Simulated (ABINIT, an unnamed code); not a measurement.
# Cs2H6Pt (Fm-3m): one GW calculation in two programs, part 2 of 3

Wanted: a cross-check of GW on Cs2H6Pt (Fm-3m) between programs and kinds of potentials.

ABINIT 10.8.3 and the unnamed code; LDA and many-body steps on it, plane waves. Known limits of the many-body steps: not at the basis limit; no spin polarisation; d states lean on the start; no spin-orbit coupling; coarse k mesh.

So far. Step 3 (Screening, 2×2×2 mesh, 140 bands, screening to 114.3 eV): Local fields lower ε∞ by 23 %. On a Γ-centred mesh this coarse the value itself is usually too large, while a short band sum pulls it down. Step 4 (ABINIT, norm-conserving, Godby-Needs plasmon pole): The gap on the mesh goes from 3.62 eV to 5.73 eV, a correction of +2.11 eV.

### 6. ABINIT, norm-conserving, contour deformation

This step: G0W0 on LDA, plane waves, norm-conserving pseudopotentials.

run.abi reads:

```
acell 3*1.0 Angstrom
rprim 
  0.000000000000 4.486174700000 4.486174700000
  4.486174700000 0.000000000000 4.486174700000
  4.486174700000 4.486174700000 0.000000000000
ntypat 3
znucl 55 1 78
natom 9
typat 1 1 2 2 2 2 2 2 3
xred 
  0.750000000000 0.750000000000 0.750000000000
  0.250000000000 0.250000000000 0.250000000000
  0.816861770000 0.816861770000 0.183138230000
  0.183138230000 0.816861770000 0.183138230000
  0.816861770000 0.183138230000 0.183138230000
  0.183138230000 0.183138230000 0.816861770000
  0.816861770000 0.183138230000 0.816861770000
  0.183138230000 0.816861770000 0.816861770000
  0.000000000000 0.000000000000 0.000000000000
pp_dirpath "pseudos"
pseudos "Cs.upf, H.upf, Pt.upf"
ecut 34
ngkpt 2 2 2
nshiftk 1
shiftk 0 0 0
kptopt 1
chksymbreak 0
istwfk *1
occopt 1
irdwfk 1
optdriver 4
nband 140
gwcalctyp 2
ecutsigx 34
symsigma 1
nkptgw 2
kptgw 
  0.5000000000 0.5000000000 0.0000000000
  0.0000000000 0.0000000000 0.0000000000
bdgw 
  20 23
  19 24
ecuteps 4.2
irdscr 1
indata_prefix "in"
outdata_prefix "out"
tmpdata_prefix "tmp"
```

On the command line:

```console
OMP_NUM_THREADS=1 mpirun -n 4 abinit run.abi > log
```

The log of the run:

```text
.Version 10.8.3 of ABINIT. v10.8.2 released Aug 2026.

 Symmetries : space group Fm -3 m (#225); Bravais cF (face-center cubic)
[... echo of the input left out ...]
== DATASET  1 ==================================================================
-   mpi_nproc: 4, omp_nthreads: 1 (-1 if OMP is not activated)

--- !DatasetInfo
iteration_state: {dtset: 1, }
dimensions: {natom: 9, nkpt: 3, mband: 140, nsppol: 1, nspinor: 1, nspden: 1, mpw: 11618, }
cutoff_energies: {ecut:  34.0, pawecutdg:  -1.0, }
electrons: {nelect:   4.20000000E+01, charge:   0.00000000E+00, occopt:   1.00000000E+00, tsmear:   1.00000000E-02, }

 SIGMA: Calculation of the GW corrections

 Based on a program developped by R.W. Godby, V. Olevano, G. Onida, and L. Reining.
 Incorporated in ABINIT by V. Olevano, G.-M. Rignanese, and M. Torrent.
.Using double precision arithmetic ; gwpc =  8

[... cell and pseudopotentials left out ...]
--------------------------------------------------------------------------------

 ==== K-mesh for the wavefunctions ====
 Number of points in the irreducible wedge :     3
[... list of points left out ...]
 Together with 48 symmetry operations and time-reversal symmetry
 yields     8 points in the full Brillouin Zone.

 ==== Q-mesh for screening function ====
 Number of points in the irreducible wedge :     3
[... list of points left out ...]
 Together with 48 symmetry operations and time-reversal symmetry
 yields     8 points in the full Brillouin Zone.

 vcoul_init : cutoff-mode = AUXILIARY_FUNCTION
 q-points for optical limit:   1
     1)      0.000010    0.000020    0.000030
 setmesh: FFT mesh size selected  =    64x   64x   64
          total number of points  =       262144

 Number of electrons calculated from density =   42.0000; Expected =   42.0000
[...]
number of omega for Sigma on real axis              0
 max omega for Sigma on real axis  [eV]           0.00
 zcut for avoiding poles [eV]                     0.10

 EPSILON^-1 parameters (SCR file):
 dimension of the eps^-1 matrix on file            531
 dimension of the eps^-1 matrix used               531
 number of plane-waves for wavefunctions         11575
 number of bands                                   140
 number of q-points in IBZ                           3
 number of frequencies                              24
 number of real frequencies                         16
 number of imag frequencies                          8

 matrix elements of self-energy operator (all in [eV])

 Perturbative Calculation

--- !SelfEnergy_ee
iteration_state: {dtset: 1, }
kpoint     : [   0.500,    0.500,    0.000, ]
spin       : 1
KS_gap     :    3.620
QP_gap     :    5.692
Delta_QP_KS:    2.072
data: !SigmaeeData |
     Band     E0 <VxcDFT>   SigX SigC(E0)      Z dSigC/dE  Sig(E)    E-E0       E
       20   0.336 -11.632 -14.548   1.859   0.798  -0.252 -12.476  -0.844  -0.508
       20   0.000   0.000   0.000   0.000   0.000   0.000   0.000   0.000   0.000
       21   0.336 -11.632 -14.548   1.859   0.798  -0.252 -12.476  -0.844  -0.508
[...]
--- !SelfEnergy_ee
iteration_state: {dtset: 1, }
kpoint     : [   0.000,    0.000,    0.000, ]
spin       : 1
KS_gap     :    4.672
QP_gap     :    6.637
Delta_QP_KS:    1.965
data: !SigmaeeData |
     Band     E0 <VxcDFT>   SigX SigC(E0)      Z dSigC/dE  Sig(E)    E-E0       E
[...]
24   4.998 -10.532  -6.242  -2.380   0.834  -0.199  -8.939   1.593   6.591
       24   0.000   0.000   0.000   0.000   0.000   0.000   0.000   0.000   0.000

== END DATASET(S) ==============================================================
================================================================================

 -outvars: echo values of variables after computation  --------
           etotal      0.0000000000E+00
            nband         140
             nkpt           3
          spgroup         225
 [... the other variables as echoed above ...]

 Calculation completed.
```

Numbers from this step:

```yaml
g0w0_gap_on_the_points_computed: 5.692 eV
starting_gap_on_the_mesh: 3.620 eV
k_of_the_valence_top: 0.5, 0.5, 0
k_of_the_conduction_bottom: 0.5, 0.5, 0
z_at_the_valence_top: 0.798
z_at_the_conduction_bottom: 0.843
least_direct_g0w0_gap_on_the_computed_points: 5.692 eV
```

Against G0W0 in ABINIT (2×2×2 mesh, 140 bands, screening to 114.3 eV, Godby-Needs plasmon pole), the gap moves by −0.035 eV.

### 7. The unnamed code, norm-conserving, Godby-Needs plasmon pole

This step: unnamed code; G0W0 on LDA, plane waves, norm-conserving pseudopotentials.

Now the one-shot GW correction: screening in the RPA, then the self-energy of the levels asked for.

input.yaml reads:

```yaml
crystal:
  lattice:
    - [0.0, 4.4861747, 4.4861747]
    - [4.4861747, 0.0, 4.4861747]
    - [4.4861747, 4.4861747, 0.0]
  atoms:
    - { symbol: Cs, position: [0.75, 0.75, 0.75] }
    - { symbol: Cs, position: [0.25, 0.25, 0.25] }
    - { symbol: H, position: [0.81686177, 0.81686177, 0.18313823] }
    - { symbol: H, position: [0.18313823, 0.81686177, 0.18313823] }
    - { symbol: H, position: [0.81686177, 0.18313823, 0.18313823] }
    - { symbol: H, position: [0.18313823, 0.18313823, 0.81686177] }
    - { symbol: H, position: [0.81686177, 0.18313823, 0.81686177] }
    - { symbol: H, position: [0.18313823, 0.81686177, 0.81686177] }
    - { symbol: Pt, position: [0.0, 0.0, 0.0] }
kpoints:
  mp_grid: { grid: [2, 2, 2] }
hamiltonian:
  xc: lda
  pseudopotentials: { kind: nc, accuracy: standard }
scf:
  occupations: { method: fixed }
gw:
  n_empty_bands: 119
  ecut_chi: 114.29
  qp_bands: [v2, c2]
  qp_kpoints: [[0.5, 0.5, 0.0], [0.0, 0.0, 0.0]]
  screening: { model: godby_needs }
  pair_densities: pseudo
  plasmon_pole_fit_frequency: 17.9082
basis:
  ecutwfc: 925.19
```

On the command line:

```console
dft run input.yaml --threads 4 --pin off --max-ram 7372MiB --backend cpu --events-out ev --progress --plain --runs-dir out
```

The log of the run:

```text
Warning: basis.ecutwfc = 925.19 eV is below the records' recommended 1142.878222 eV, and the density's cutoff is lower with it unless basis.ecutrho_ratio is high enough to keep the records' density cutoff: compare with a run at a higher cutoff
Engine: dft, aarch64-unknown-linux-gnu
Pseudopotentials: kind: nc
Pseudopotential: Cs, nc, valence charge 9, recommended cutoff 653.07327 eV (normal), Cs.nc.paw (PseudoDojo's, or run here from an input of PseudoDojo's; its table is named by hamiltonian.pseudopotentials.accuracy)
Pseudopotential: H, nc, valence charge 1, recommended cutoff 1006.821291 eV (normal), H.nc.paw (PseudoDojo's, or run here from an input of PseudoDojo's; its table is named by hamiltonian.pseudopotentials.accuracy)
Pseudopotential: Pt, nc, valence charge 18, recommended cutoff 1142.878222 eV (normal), Pt.nc.paw (PseudoDojo's, or run here from an input of PseudoDojo's; its table is named by hamiltonian.pseudopotentials.accuracy)
Functional definition: SPW92
  exchange = slater_x
  correlation = pw_c
Crystal: 9 atoms, lattice volume = 180.575 Å³
Basis set: ecut = 925.19 eV, 11575 PW (Γ)
Bands: 30, of which v1, the nominal top of the filled ones, is band 21 counted from 1 (20 counted from 0)
Symmetry: 48 space group operations
Space group: Fm-3m (ITA 225), of the structure as read, at distance tolerance 5.7e-5 Å
k-points: 3 of 8
Non-local potential: Cs, projectors of the file, l = 0: 2, l = 1: 2, l = 2: 2, l = 3: 2
Non-local potential: H, projectors of the file, l = 0: 2, l = 1: 1
Non-local potential: Pt, projectors of the file, l = 0: 2, l = 1: 2, l = 2: 2, l = 3: 2
Initial density: superposition of atomic densities (chi_scale 0.1, normalization cell, long waves kept (reshape's long-wave potential 0.00 eV rms))
Initial wavefunctions: pseudopotential atomic-orbital guess
Functional: x = slater, c = lda
SCF iter   1: F=—  HF=-4940.099844 eV  |F-HF|=—  |Δ(HF+E_count)|=         —  Δρ=1.42e-1  dr2=5.55e1  ethr=3.10e-3  ⟨swp⟩=5.3  Hψ=370  notcnv=0  defer=17
preconditioner: auto → Resta (q_TF=auto, 2.140 Å⁻¹)  ε∞=3.5  [insulator: Δε(μ)=1.202 eV  Ē_g=9.566 eV  n_scr=26 (ndim 8)  ℏωp=15.1 eV  f_vac=0.027  ε∞_Penn≈3.5]
SCF iter   2: F=—  HF=-4931.528083 eV  |F-HF|=—  |Δ(HF+E_count)|=    8.57e0  Δρ=5.38e-2  dr2=8.75e0  ethr=3.10e-3  ⟨swp⟩=4.3  Hψ=289  notcnv=0  defer=16
SCF iter   3: F=—  HF=-4929.461229 eV  |F-HF|=—  |Δ(HF+E_count)|=    2.07e0  Δρ=1.68e-2  dr2=6.56e-1  ethr=3.10e-3  ⟨swp⟩=3.0  Hψ=192  notcnv=0  defer=19
SCF iter   4: F=—  HF=-4929.348515 eV  |F-HF|=—  |Δ(HF+E_count)|=   1.13e-1  Δρ=1.07e-2  dr2=4.25e-1  ethr=1.56e-3  ⟨swp⟩=3.0  Hψ=169  notcnv=0  defer=18
SCF iter   5: F=—  HF=-4929.267251 eV  |F-HF|=—  |Δ(HF+E_count)|=   8.13e-2  Δρ=4.44e-3  dr2=7.12e-2  ethr=1.01e-3  ⟨swp⟩=1.7  Hψ=117  notcnv=0  defer=17
SCF iter   6: F=—  HF=-4929.255351 eV  |F-HF|=—  |Δ(HF+E_count)|=   1.19e-2  Δρ=8.12e-4  dr2=1.08e-3  ethr=1.69e-4  ⟨swp⟩=3.0  Hψ=120  notcnv=0  defer=20
SCF iter   7: F=—  HF=-4929.255294 eV  |F-HF|=—  |Δ(HF+E_count)|=   5.69e-5  Δρ=3.39e-4  dr2=3.38e-4  ethr=2.56e-6  ⟨swp⟩=2.3  Hψ=184  notcnv=0  defer=21
SCF iter   8: F=—  HF=-4929.255336 eV  |F-HF|=—  |Δ(HF+E_count)|=   4.15e-5  Δρ=1.06e-4  dr2=4.54e-5  ethr=8.05e-7  ⟨swp⟩=2.3  Hψ=99  notcnv=0  defer=20
SCF iter   9: F=—  HF=-4929.255348 eV  |F-HF|=—  |Δ(HF+E_count)|=   1.18e-5  Δρ=2.40e-5  dr2=2.06e-6  ethr=1.08e-7  ⟨swp⟩=2.3  Hψ=108  notcnv=0  defer=15
SCF iter  10: F=—  HF=-4929.255348 eV  |F-HF|=—  |Δ(HF+E_count)|=   4.77e-7  Δρ=5.80e-6  dr2=1.16e-7  ethr=4.90e-9  ⟨swp⟩=2.3  Hψ=120  notcnv=0  defer=15
SCF iter  11: F=-4929.255348 eV  HF=-4929.255348 eV  |F-HF|=2.70e-9  |Δ(HF+E_count)|=   1.05e-8  Δρ=1.57e-6  dr2=4.43e-9  ethr=2.38e-10  ⟨swp⟩=17.0  Hψ=598  notcnv=0
SCF 1 converged in 11 iterations: F = -4929.255348 eV  dr2 = 4.43e-9
NSCF: frozen V_eff on 3 k-points
G₀W₀ screening: q 1/3
[... further progress lines ...]
NSCF: frozen V_eff on 1 k-points
NSCF: frozen V_eff on 1 k-points
SCF converged after 11 iterations
Free energy (F): -4929.255348 eV
Harris-Foulkes:  -4929.255348 eV  (|F-HF|=2.70e-9)
Internal energy: -4929.255348 eV  (E = F + TS)
E sigma→0 (E₀):  -4929.255348 eV
Fermi energy:    1.958051 eV
--- Per-component energies (eV) ---
  E_band       = -606.549107
  E_kinetic    = 1373.130354
  E_local      = -5086.912592  (includes V_loc(G=0)·N_el)
  E_nonlocal   = 385.563600
  E_hartree    = 1755.325314
  E_xc         = -1071.900405
  E_vxc        = -788.984487  (∫ρ·V_xc dr)
  E_ewald      = -2284.461619
  E_smearing   = -0.000000  (= −TS)
  E_closure    = 0.000000  (closes the sum)
  Σ components = -4929.255348   (vs F -4929.255348, Δ=0.00e0)
--- Band table (eV) ---
  k-point 0: bands = [... 17 lower, 1.1683, 1.4251, 1.4251, 1.4251, 6.0893, 6.6104, 6.6104, 9.6003, ... 5 higher]
  k-point 1: bands = [... 17 lower, 1.1312, 1.4676, 1.7393, 1.7393, 6.8404, 6.8404, 7.3694, 7.8913, ... 5 higher]
  k-point 2: bands = [... 17 lower, 1.1064, 1.2267, 1.9581, 1.9581, 5.5695, 7.3398, 7.4930, 8.2398, ... 5 higher]
--- G₀W₀: ω_p = 17.9082 eV, 8 q-points, 119 empty bands' worth ---
  eigenvalues of the whole cell's RPA ε∞ on this k-mesh (on a slab, of 1 + 4πα/V) = 2.7693, 2.7693, 2.7693; static W/v taken at q = 0 is 0.361100
  GN-PPA: 513750/2016169 pairs with Re ω̃² < 0 across q-mesh
  bands read: the sum over 140 bands ends inside a degenerate multiplet in 1 slot, whose members it reads at an even weight; the widest, k=0: bands 140 to 142 (counted from 1) at 1/3 each
    ik  band        ε_KS         Σx   Σc(E_QP)       V_xc       Z   E_QP_lin       E_QP  E_QP is
     0    20      1.4251   -14.4413     2.3604   -10.8911  0.8029     0.2232     0.2353  root
     0    21      1.4251   -14.4413     2.3604   -10.8911  0.8029     0.2232     0.2353  root
     0    22      6.0893    -2.7533    -2.9801    -6.6607  0.8567     7.0224     7.0166  root
     0    23      6.6104    -6.2374    -2.8627   -10.5271  0.8395     8.0515     8.0374  root
     2    20      1.9581   -15.1345     2.3426   -11.6269  0.8049     0.7821     0.7930  root
     2    21      1.9581   -15.1345     2.3426   -11.6269  0.8049     0.7821     0.7930  root
     2    22      5.5695    -5.2407    -2.5566    -8.8544  0.8466     6.6338     6.6267  root
     2    23      7.3398    -4.0534    -3.0965    -8.3941  0.8495     8.5938     8.5839  root
```

It took 9.8 s on 4 threads; peak memory 0.89 GiB; 36 s of CPU time.

This step gave:

```
G0W0 gap on the points computed : 5.834 eV
starting gap on the mesh        : 3.611 eV
Z at the valence top            : 0.8049
Z at the conduction bottom      : 0.8466
k of the valence top            : 0, -0.5, -0.5
k of the conduction bottom      : 0, -0.5, -0.5
gap by the linearised equation  : 5.852 eV
```

Against G0W0 in ABINIT (2×2×2 mesh, 140 bands, screening to 114.3 eV, Godby-Needs plasmon pole), the gap moves by +0.107 eV.

(Part 2 of 3 ends here.)

[Paths, hosts, dates, memory and timing lines, banners, echoed tables and standing remarks are left out of the program output.]

[Logs are printed without paths, hosts, clocks, repeated set-up lines and the standing remarks that a program may print on its own settings, such as how far it seeks lower states.]

[Runs of the session that timed out or met a known fault of the program may be left out.]

[Hosts, paths, dates, database ids (printed as entryN), source tags and the programs' standing remarks are cut or masked in the printed files.]

[G0W0 gaps are taken among the corrected bands and points alone; a level outside them can change the order at an edge.]

[Where the unnamed code stands beside ABINIT at settings called matched, ABINIT's density can come from a denser mesh and the files from another edition; pairs whose starting gaps differed by over 0.03 eV were left out, so agreement reads better than it is.]
